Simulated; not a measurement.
# Collinear magnetic orders of EuCuO2, part 2 of 2

Wanted: the moments of EuCuO2 and the energy of each order that was tried.

Plane-wave spin-polarised DFT; first run at PBEsol with U = 6 eV on Cu d and U = 6 eV on Eu f; each input names its own settings.

So far. Step 2 (Run 1 (ferro ++)): The run ends ferromagnetic, with moments up to 5.90 μB; some typed moments fell under 0.15 μB. Step 3 (Run 2 (antiferro q=(0,1/2,1/2) +−−+)): The run ends antiferromagnetic, with moments up to 5.90 μB; some typed moments fell under 0.15 μB, 0.0770 meV an atom below the first run in free energy.

### 4. Order 3, typed as antiferro q=(0,0,1/2) +−+−

Level of this step: PBEsol with U = 6 eV on Eu f and U = 6 eV on Cu d; plane-wave spin-polarised DFT, collinear, default PAW files, self-consistent single point.

The density is converged from the given moments; the state reached depends on that start.

The shells start from the occupation matrices of the lowest run so far, in the hope that the orders share one orbital state.

The cell is doubled to 8 atoms to hold this order.

This run holds the same structure in another cell (b 12.127 → 6.064 Å, c 11.571 → 12.127 Å, α 17.4 → 34.8°, β 30.7 → 34.8°).

input.yaml

```yaml
crystal:
  lattice:
    - [1.815, 1.0478907386, 5.69]
    - [-1.815, 1.0478907386, 5.69]
    - [0.0, -4.1915629544, 11.38]
  atoms:
    - { symbol: Eu, position: [0.5, 0.5, 0.25], spin: 7.0 }
    - { symbol: Eu, position: [0.5, 0.5, 0.75], spin: -7.0 }
    - { symbol: Cu, position: [0.0, 0.0, 0.0], spin: 1.0 }
    - { symbol: Cu, position: [0.0, 0.0, 0.5], spin: -1.0 }
    - { symbol: O, position: [0.108, 0.108, 0.054] }
    - { symbol: O, position: [0.108, 0.108, 0.554] }
    - { symbol: O, position: [0.892, 0.892, 0.446] }
    - { symbol: O, position: [0.892, 0.892, 0.946] }
magnetization:
  spin_polarized: true
kpoints:
  mp_grid: { grid: [8, 8, 4] }
hamiltonian:
  xc: pbesol
  hubbard:
    occupation_matrices:
      a0_more:
        matrix:
          - [0.56, 0.0, 0.0, -0.0003, -0.0006, 0.0, 0.4469]
          - [0.0, 0.9958, 0.0, 0.0, -0.0001, 0.0, 0.0]
          - [0.0, 0.0, 0.9958, -0.0001, 0.0, 0.0, 0.0]
          - [-0.0003, 0.0, -0.0001, 0.9953, 0.0, 0.0, 0.0004]
          - [-0.0006, -0.0001, 0.0, 0.0, 0.9953, 0.0, 0.0006]
          - [0.0, 0.0, 0.0, 0.0, 0.0, 0.9956, 0.0]
          - [0.4469, 0.0, 0.0, 0.0004, 0.0006, 0.0, 0.538]
      a0_less:
        matrix:
          - [0.0112, 0.0, 0.0, 0.0, -0.0001, 0.0, -0.012]
          - [0.0, 0.005, 0.0, 0.0, 0.0017, 0.0, 0.0]
          - [0.0, 0.0, 0.005, 0.0017, 0.0, 0.0, 0.0]
          - [0.0, 0.0, 0.0017, 0.0124, 0.0001, 0.0001, 0.0]
          - [-0.0001, 0.0017, 0.0, 0.0001, 0.0125, -0.0001, 0.0001]
          - [0.0, 0.0, 0.0, 0.0001, -0.0001, 0.0088, 0.0]
          - [-0.012, 0.0, 0.0, 0.0, 0.0001, 0.0, 0.0178]
      a1_more:
        matrix:
          - [0.8911, 0.0002, 0.0001, 0.0001, 0.0002]
          - [0.0002, 0.9956, -0.0007, -0.0001, -0.0013]
          - [0.0001, -0.0007, 0.9964, -0.0012, -0.0001]
          - [0.0001, -0.0001, -0.0012, 0.9968, 0.0]
          - [0.0002, -0.0013, -0.0001, 0.0, 0.9968]
      a1_less:
        matrix:
          - [0.8905, -0.0002, -0.0001, -0.0001, -0.0002]
          - [-0.0002, 0.9956, 0.0007, 0.0, -0.0014]
          - [-0.0001, 0.0007, 0.9948, -0.0014, 0.0]
          - [-0.0001, 0.0, -0.0014, 0.9968, 0.0]
          - [-0.0002, -0.0014, 0.0, 0.0, 0.9968]
    sites:
      - { site: 0, l: f, u_eff: 6.0, starting_ns: [{ spin: up, occupation_matrix: a0_more }, { spin: down, occupation_matrix: a0_less }] }
      - { site: 1, l: f, u_eff: 6.0, starting_ns: [{ spin: up, occupation_matrix: a0_less }, { spin: down, occupation_matrix: a0_more }] }
      - { site: 2, l: d, u_eff: 6.0, starting_ns: [{ spin: up, occupation_matrix: a1_more }, { spin: down, occupation_matrix: a1_less }] }
      - { site: 3, l: d, u_eff: 6.0, starting_ns: [{ spin: up, occupation_matrix: a1_less }, { spin: down, occupation_matrix: a1_more }] }
scf:
  occupations: { method: fermi_dirac, width: 0.02 }
  lower_state_search: "off"
checkpoint:
  write: ground.run
  compress: false
  write_wavefunctions: false
  write_every: 100000
```

Launch:

```sh
$ dft run input.yaml --threads 2 --pin off --max-ram 5120MiB --backend cpu --events-out ev --progress --plain --runs-dir out
```

Numbers of over 12 decimals in the logs are rounded to 6 here.

Output:

```text
[...]
Free energy (F): -32752.241045 eV
[...]
Internal energy: -32752.241045 eV  (E = F + TS)
E sigma→0 (E₀):  -32752.241045 eV
Fermi energy:    9.044315 eV
[...]
--- Specified on-site occupations, and those of the state reported ---
  electrons in the specified blocks: 31.7994 specified, 31.7974 found
[...]
Occupation matrices written to <dir>
[key lines of the parts left out:]
SCF converged after 16 iterations
Magnetization: 0.0000 μB (48.0000 up, 48.0000 down)
```

Elapsed: 82 s, on 2 threads of Arm Neoverse V2, shared host; peak memory 1.8 GiB; 2.7 min of CPU time.

Site moment by atom:

```tsv
atom	site moment (μB)
Eu1	5.90
Eu2	-5.90
Cu3	0.00
Cu4	0.00
O5	-0.02
O6	0.02
O7	-0.02
O8	0.02
```

The run ends antiferromagnetic, with moments up to 5.90 μB; some typed moments fell under 0.15 μB, 0.0534 meV an atom below the first run in free energy.

### 5. Run 4 (antiferro q=(0,1/2,1/2) +−+−)

The shells start from the occupation matrices of the lowest run so far, in the hope that the orders share one orbital state.

This order needs a doubled cell of 8 atoms.

input.yaml, as its differences from that of step 4:

```diff
@@ -3,13 +3,13 @@
     - [1.815, 1.0478907386, 5.69]
-    - [-1.815, 1.0478907386, 5.69]
-    - [0.0, -4.1915629544, 11.38]
+    - [-3.63, 2.0957814772, 11.38]
+    - [-1.815, -1.0478907386, 11.38]
   atoms:
-    - { symbol: Eu, position: [0.5, 0.5, 0.25], spin: 7.0 }
-    - { symbol: Eu, position: [0.5, 0.5, 0.75], spin: -7.0 }
+    - { symbol: Eu, position: [0.5, 0.0, 0.5], spin: 7.0 }
+    - { symbol: Eu, position: [0.5, 0.5, 0.5], spin: -7.0 }
     - { symbol: Cu, position: [0.0, 0.0, 0.0], spin: 1.0 }
-    - { symbol: Cu, position: [0.0, 0.0, 0.5], spin: -1.0 }
-    - { symbol: O, position: [0.108, 0.108, 0.054] }
-    - { symbol: O, position: [0.108, 0.108, 0.554] }
-    - { symbol: O, position: [0.892, 0.892, 0.446] }
-    - { symbol: O, position: [0.892, 0.892, 0.946] }
+    - { symbol: Cu, position: [0.0, 0.5, 0.0], spin: -1.0 }
+    - { symbol: O, position: [0.108, 0.0, 0.108] }
+    - { symbol: O, position: [0.108, 0.5, 0.108] }
+    - { symbol: O, position: [0.892, 0.0, 0.892] }
+    - { symbol: O, position: [0.892, 0.5, 0.892] }
 magnetization:
@@ -17,3 +17,3 @@
 kpoints:
-  mp_grid: { grid: [8, 8, 4] }
+  mp_grid: { grid: [8, 4, 8] }
 hamiltonian:
```

Output:

```text
[...]
Crystal: 8 atoms, lattice volume = 129.863 Å³
Basis set: ecut = 420 eV, 2503 PW (Γ)
Bands: 68, of which v1, the nominal top of the filled ones, is band 48 counted from 1 (47 counted from 0)
Symmetry: 2 space group operations
k-points: 132 of 256
[...]
Starting moments: Σ|m| = 16 μB on 4 of 8 sites
[...]
Free energy (F): -32752.241234 eV
[...]
Internal energy: -32752.241234 eV  (E = F + TS)
E sigma→0 (E₀):  -32752.241234 eV
Fermi energy:    9.045190 eV
[...]
--- Specified on-site occupations, and those of the state reported ---
  electrons in the specified blocks: 31.7994 specified, 31.7975 found
[...]
Occupation matrices written to <dir>
[key lines of the parts left out:]
SCF converged after 18 iterations
Magnetization: 0.0000 μB (48.0000 up, 48.0000 down)
```

Elapsed: 68 s, on 2 threads; peak memory 2 GiB; 2.1 min of CPU time.

The run ends antiferromagnetic, with moments up to 5.90 μB; some typed moments fell under 0.15 μB, 0.0771 meV an atom below the first run in free energy.

### 6. Start 5: antiferro q=(0,1/2,1/2) +−−+

The same order again, its shells started from the orbital state of the lowest run.

input.yaml, as its differences from that of step 5:

```diff
@@ -8,4 +8,4 @@
     - { symbol: Eu, position: [0.5, 0.5, 0.5], spin: -7.0 }
-    - { symbol: Cu, position: [0.0, 0.0, 0.0], spin: 1.0 }
-    - { symbol: Cu, position: [0.0, 0.5, 0.0], spin: -1.0 }
+    - { symbol: Cu, position: [0.0, 0.0, 0.0], spin: -1.0 }
+    - { symbol: Cu, position: [0.0, 0.5, 0.0], spin: 1.0 }
     - { symbol: O, position: [0.108, 0.0, 0.108] }
@@ -24,9 +24,9 @@
         matrix:
-          - [0.56, 0.0, 0.0, -0.0003, -0.0006, 0.0, 0.4469]
-          - [0.0, 0.9958, 0.0, 0.0, -0.0001, 0.0, 0.0]
-          - [0.0, 0.0, 0.9958, -0.0001, 0.0, 0.0, 0.0]
-          - [-0.0003, 0.0, -0.0001, 0.9953, 0.0, 0.0, 0.0004]
-          - [-0.0006, -0.0001, 0.0, 0.0, 0.9953, 0.0, 0.0006]
+          - [0.56, -0.0002, -0.0001, -0.0004, -0.0007, 0.0, 0.4469]
+          - [-0.0002, 0.9958, 0.0, 0.0, -0.0001, 0.0, 0.0002]
+          - [-0.0001, 0.0, 0.9958, -0.0001, 0.0, 0.0, 0.0001]
+          - [-0.0004, 0.0, -0.0001, 0.9953, 0.0, 0.0, 0.0004]
+          - [-0.0007, -0.0001, 0.0, 0.0, 0.9953, 0.0, 0.0007]
           - [0.0, 0.0, 0.0, 0.0, 0.0, 0.9956, 0.0]
-          - [0.4469, 0.0, 0.0, 0.0004, 0.0006, 0.0, 0.538]
+          - [0.4469, 0.0002, 0.0001, 0.0004, 0.0007, 0.0, 0.538]
       a0_less:
@@ -57,4 +57,4 @@
       - { site: 1, l: f, u_eff: 6.0, starting_ns: [{ spin: up, occupation_matrix: a0_less }, { spin: down, occupation_matrix: a0_more }] }
-      - { site: 2, l: d, u_eff: 6.0, starting_ns: [{ spin: up, occupation_matrix: a1_more }, { spin: down, occupation_matrix: a1_less }] }
-      - { site: 3, l: d, u_eff: 6.0, starting_ns: [{ spin: up, occupation_matrix: a1_less }, { spin: down, occupation_matrix: a1_more }] }
+      - { site: 2, l: d, u_eff: 6.0, starting_ns: [{ spin: up, occupation_matrix: a1_less }, { spin: down, occupation_matrix: a1_more }] }
+      - { site: 3, l: d, u_eff: 6.0, starting_ns: [{ spin: up, occupation_matrix: a1_more }, { spin: down, occupation_matrix: a1_less }] }
 scf:
```

Output:

```text
[...]
Crystal: 8 atoms, lattice volume = 129.863 Å³
Basis set: ecut = 420 eV, 2503 PW (Γ)
Bands: 68, of which v1, the nominal top of the filled ones, is band 48 counted from 1 (47 counted from 0)
Symmetry: 2 space group operations
k-points: 132 of 256
[...]
Starting moments: Σ|m| = 16 μB on 4 of 8 sites
[...]
Free energy (F): -32752.241234 eV
[...]
Internal energy: -32752.241234 eV  (E = F + TS)
E sigma→0 (E₀):  -32752.241234 eV
Fermi energy:    9.045176 eV
[...]
--- Specified on-site occupations, and those of the state reported ---
  electrons in the specified blocks: 31.7994 specified, 31.7975 found
[...]
Occupation matrices written to <dir>
[key lines of the parts left out:]
SCF converged after 18 iterations
Magnetization: 0.0000 μB (48.0000 up, 48.0000 down)
```

Elapsed: 74 s, on 2 threads; peak memory 2 GiB; 2.3 min of CPU time.

The run ends antiferromagnetic, with moments up to 5.90 μB; some typed moments fell under 0.15 μB, 0.0771 meV an atom below the first run in free energy.

It ends on the same state as the earlier run of this order.

### 7. Order 6, typed as antiferro q=(0,0,1/2) +−+−

The same order again, its shells started from the orbital state of the lowest run.

input.yaml, as its differences from that of step 6:

```diff
@@ -3,13 +3,13 @@
     - [1.815, 1.0478907386, 5.69]
-    - [-3.63, 2.0957814772, 11.38]
-    - [-1.815, -1.0478907386, 11.38]
+    - [-1.815, 1.0478907386, 5.69]
+    - [0.0, -4.1915629544, 11.38]
   atoms:
-    - { symbol: Eu, position: [0.5, 0.0, 0.5], spin: 7.0 }
-    - { symbol: Eu, position: [0.5, 0.5, 0.5], spin: -7.0 }
-    - { symbol: Cu, position: [0.0, 0.0, 0.0], spin: -1.0 }
-    - { symbol: Cu, position: [0.0, 0.5, 0.0], spin: 1.0 }
-    - { symbol: O, position: [0.108, 0.0, 0.108] }
-    - { symbol: O, position: [0.108, 0.5, 0.108] }
-    - { symbol: O, position: [0.892, 0.0, 0.892] }
-    - { symbol: O, position: [0.892, 0.5, 0.892] }
+    - { symbol: Eu, position: [0.5, 0.5, 0.25], spin: 7.0 }
+    - { symbol: Eu, position: [0.5, 0.5, 0.75], spin: -7.0 }
+    - { symbol: Cu, position: [0.0, 0.0, 0.0], spin: 1.0 }
+    - { symbol: Cu, position: [0.0, 0.0, 0.5], spin: -1.0 }
+    - { symbol: O, position: [0.108, 0.108, 0.054] }
+    - { symbol: O, position: [0.108, 0.108, 0.554] }
+    - { symbol: O, position: [0.892, 0.892, 0.446] }
+    - { symbol: O, position: [0.892, 0.892, 0.946] }
 magnetization:
@@ -17,3 +17,3 @@
 kpoints:
-  mp_grid: { grid: [8, 4, 8] }
+  mp_grid: { grid: [8, 8, 4] }
 hamiltonian:
@@ -57,4 +57,4 @@
       - { site: 1, l: f, u_eff: 6.0, starting_ns: [{ spin: up, occupation_matrix: a0_less }, { spin: down, occupation_matrix: a0_more }] }
-      - { site: 2, l: d, u_eff: 6.0, starting_ns: [{ spin: up, occupation_matrix: a1_less }, { spin: down, occupation_matrix: a1_more }] }
-      - { site: 3, l: d, u_eff: 6.0, starting_ns: [{ spin: up, occupation_matrix: a1_more }, { spin: down, occupation_matrix: a1_less }] }
+      - { site: 2, l: d, u_eff: 6.0, starting_ns: [{ spin: up, occupation_matrix: a1_more }, { spin: down, occupation_matrix: a1_less }] }
+      - { site: 3, l: d, u_eff: 6.0, starting_ns: [{ spin: up, occupation_matrix: a1_less }, { spin: down, occupation_matrix: a1_more }] }
 scf:
```

Output:

```text
[...]
Crystal: 8 atoms, lattice volume = 129.863 Å³
Basis set: ecut = 420 eV, 2513 PW (Γ)
Bands: 68, of which v1, the nominal top of the filled ones, is band 48 counted from 1 (47 counted from 0)
Symmetry: 1 space group operations
k-points: 132 of 256 (time reversal used)
[...]
Starting moments: Σ|m| = 16 μB on 4 of 8 sites
[...]
Free energy (F): -32752.241045 eV
[...]
Internal energy: -32752.241045 eV  (E = F + TS)
E sigma→0 (E₀):  -32752.241045 eV
Fermi energy:    9.044316 eV
[...]
--- Specified on-site occupations, and those of the state reported ---
  electrons in the specified blocks: 31.7994 specified, 31.7974 found
[...]
Occupation matrices written to <dir>
[key lines of the parts left out:]
SCF converged after 16 iterations
Magnetization: 0.0000 μB (48.0000 up, 48.0000 down)
```

Run time: 90 s. Hardware: 2 threads; peak memory 1.8 GiB; 2.9 min of CPU time.

The run ends antiferromagnetic, with moments up to 5.90 μB; some typed moments fell under 0.15 μB, 0.0534 meV an atom below the first run in free energy.

It ends on the same state as the earlier run of this order.

### 8. Order 7, typed as ferro ++

An open shell under U can end in several orbital states, so this order is run again from the occupation matrices of the lowest run so far.

input.yaml, as its differences from that of step 7:

```diff
@@ -4,12 +4,8 @@
     - [-1.815, 1.0478907386, 5.69]
-    - [0.0, -4.1915629544, 11.38]
+    - [0.0, -2.0957814772, 5.69]
   atoms:
-    - { symbol: Eu, position: [0.5, 0.5, 0.25], spin: 7.0 }
-    - { symbol: Eu, position: [0.5, 0.5, 0.75], spin: -7.0 }
+    - { symbol: Eu, position: [0.5, 0.5, 0.5], spin: 7.0 }
     - { symbol: Cu, position: [0.0, 0.0, 0.0], spin: 1.0 }
-    - { symbol: Cu, position: [0.0, 0.0, 0.5], spin: -1.0 }
-    - { symbol: O, position: [0.108, 0.108, 0.054] }
-    - { symbol: O, position: [0.108, 0.108, 0.554] }
-    - { symbol: O, position: [0.892, 0.892, 0.446] }
-    - { symbol: O, position: [0.892, 0.892, 0.946] }
+    - { symbol: O, position: [0.108, 0.108, 0.108] }
+    - { symbol: O, position: [0.892, 0.892, 0.892] }
 magnetization:
@@ -17,3 +13,3 @@
 kpoints:
-  mp_grid: { grid: [8, 8, 4] }
+  mp_grid: { grid: [8, 8, 8] }
 hamiltonian:
@@ -56,5 +52,3 @@
       - { site: 0, l: f, u_eff: 6.0, starting_ns: [{ spin: up, occupation_matrix: a0_more }, { spin: down, occupation_matrix: a0_less }] }
-      - { site: 1, l: f, u_eff: 6.0, starting_ns: [{ spin: up, occupation_matrix: a0_less }, { spin: down, occupation_matrix: a0_more }] }
-      - { site: 2, l: d, u_eff: 6.0, starting_ns: [{ spin: up, occupation_matrix: a1_more }, { spin: down, occupation_matrix: a1_less }] }
-      - { site: 3, l: d, u_eff: 6.0, starting_ns: [{ spin: up, occupation_matrix: a1_less }, { spin: down, occupation_matrix: a1_more }] }
+      - { site: 1, l: d, u_eff: 6.0, starting_ns: [{ spin: up, occupation_matrix: a1_more }, { spin: down, occupation_matrix: a1_less }] }
 scf:
```

Output:

```text
[...]
Crystal: 4 atoms, lattice volume = 64.932 Å³
Basis set: ecut = 420 eV, 1237 PW (Γ), FFT grids on a1−a3, a2−a3, a3
Bands: 34, of which v1, the nominal top of the filled ones, is band 24 counted from 1 (23 counted from 0)
Symmetry: 2 space group operations
k-points: 260 of 512
[...]
Starting moments: Σ|m| = 8 μB on 2 of 4 sites
[...]
Free energy (F): -16376.120309 eV
[...]
Internal energy: -16376.120309 eV  (E = F + TS)
E sigma→0 (E₀):  -16376.120309 eV
Fermi energy:    9.126436 eV
[...]
--- Specified on-site occupations, and those of the state reported ---
  electrons in the specified blocks: 15.8997 specified, 15.8991 found
[...]
Occupation matrices written to <dir>
[key lines of the parts left out:]
SCF converged after 17 iterations
Magnetization: 6.0000 μB (27.0000 up, 21.0000 down)
```

Run time: 59 s. Hardware: 2 threads; peak memory 1.1 GiB.

The run ends ferromagnetic, with moments up to 5.90 μB; some typed moments fell under 0.15 μB.

It ends on the same state as the earlier run of this order.

### 9. Ranking

Lowest of the starts tried; no proof of the ground state; magnetic atoms are those with over 0.25 μB in the lowest state with moments; «order kept» is no where a typed moment turned over or fell under 0.15 μB. Ranking, by row:

```tsv
typed order	final state	order kept	energy over the lowest (meV an atom)	energy (meV a magnetic atom)	largest moment (μB)	net moment (μB a cell)	atoms
antiferro q=(0,1/2,1/2) +-+-	antiferromagnetic	no	0	0	5.898	0	8
antiferro q=(0,1/2,1/2) +--+	antiferromagnetic	no	0	0	5.898	0	8
antiferro q=(0,0,1/2) +-+-	antiferromagnetic	no	0.024	0.095	5.898	0	8
ferro ++	ferromagnetic	no	0.077	0.308	5.898	6	4
```

### 10. Results

| Quantity | Value |
| --- | --- |
| lowest state found | antiferromagnetic (typed antiferro q=(0,1/2,1/2) +−+−) |
| largest site moment in that state | 5.90 μB |
| net moment a cell in that state | 0 μB |
| next state | antiferromagnetic, 0.0946 meV a magnetic atom higher |

**Reading.** Of the runs that finished, the antiferromagnetic state from the start «antiferro q=(0,1/2,1/2) +−+−» lies lowest, with moments up to 5.90 μB, 0.095 meV a magnetic atom below the next, another antiferromagnetic state. The two lowest states lie so close that the mesh, the functional or spin–orbit coupling could swap them.

What this leaves open: Only 3 distinct collinear end states were compared; further patterns, canted and longer-period orders are not in the ranking. The cell is a database entry; whether it is the phase that this substance takes at low temperature was not checked, so the results belong to this structure alone. The program's own search for lower states was off in the run that this rests on. Open f shells have many stationary orbital fillings and no spin–orbit coupling acts here, so the state need not be the lowest and spin-only moments miss the orbital part.

[Logs and program files are shortened in this print: banners, set-up blocks, solver, clock and traceback lines can be left out without a mark of their own.]

[Logs are printed without paths, hosts, clocks, repeated set-up lines and the standing remarks that a program may print on its own settings, such as how far it seeks lower states.]

[Hosts, paths, dates, database ids (printed as entryN), source tags and the programs' standing remarks are cut or masked in the printed files.]

[Where a cell is said to come from a database of computed structures, the database is the Materials Project.]
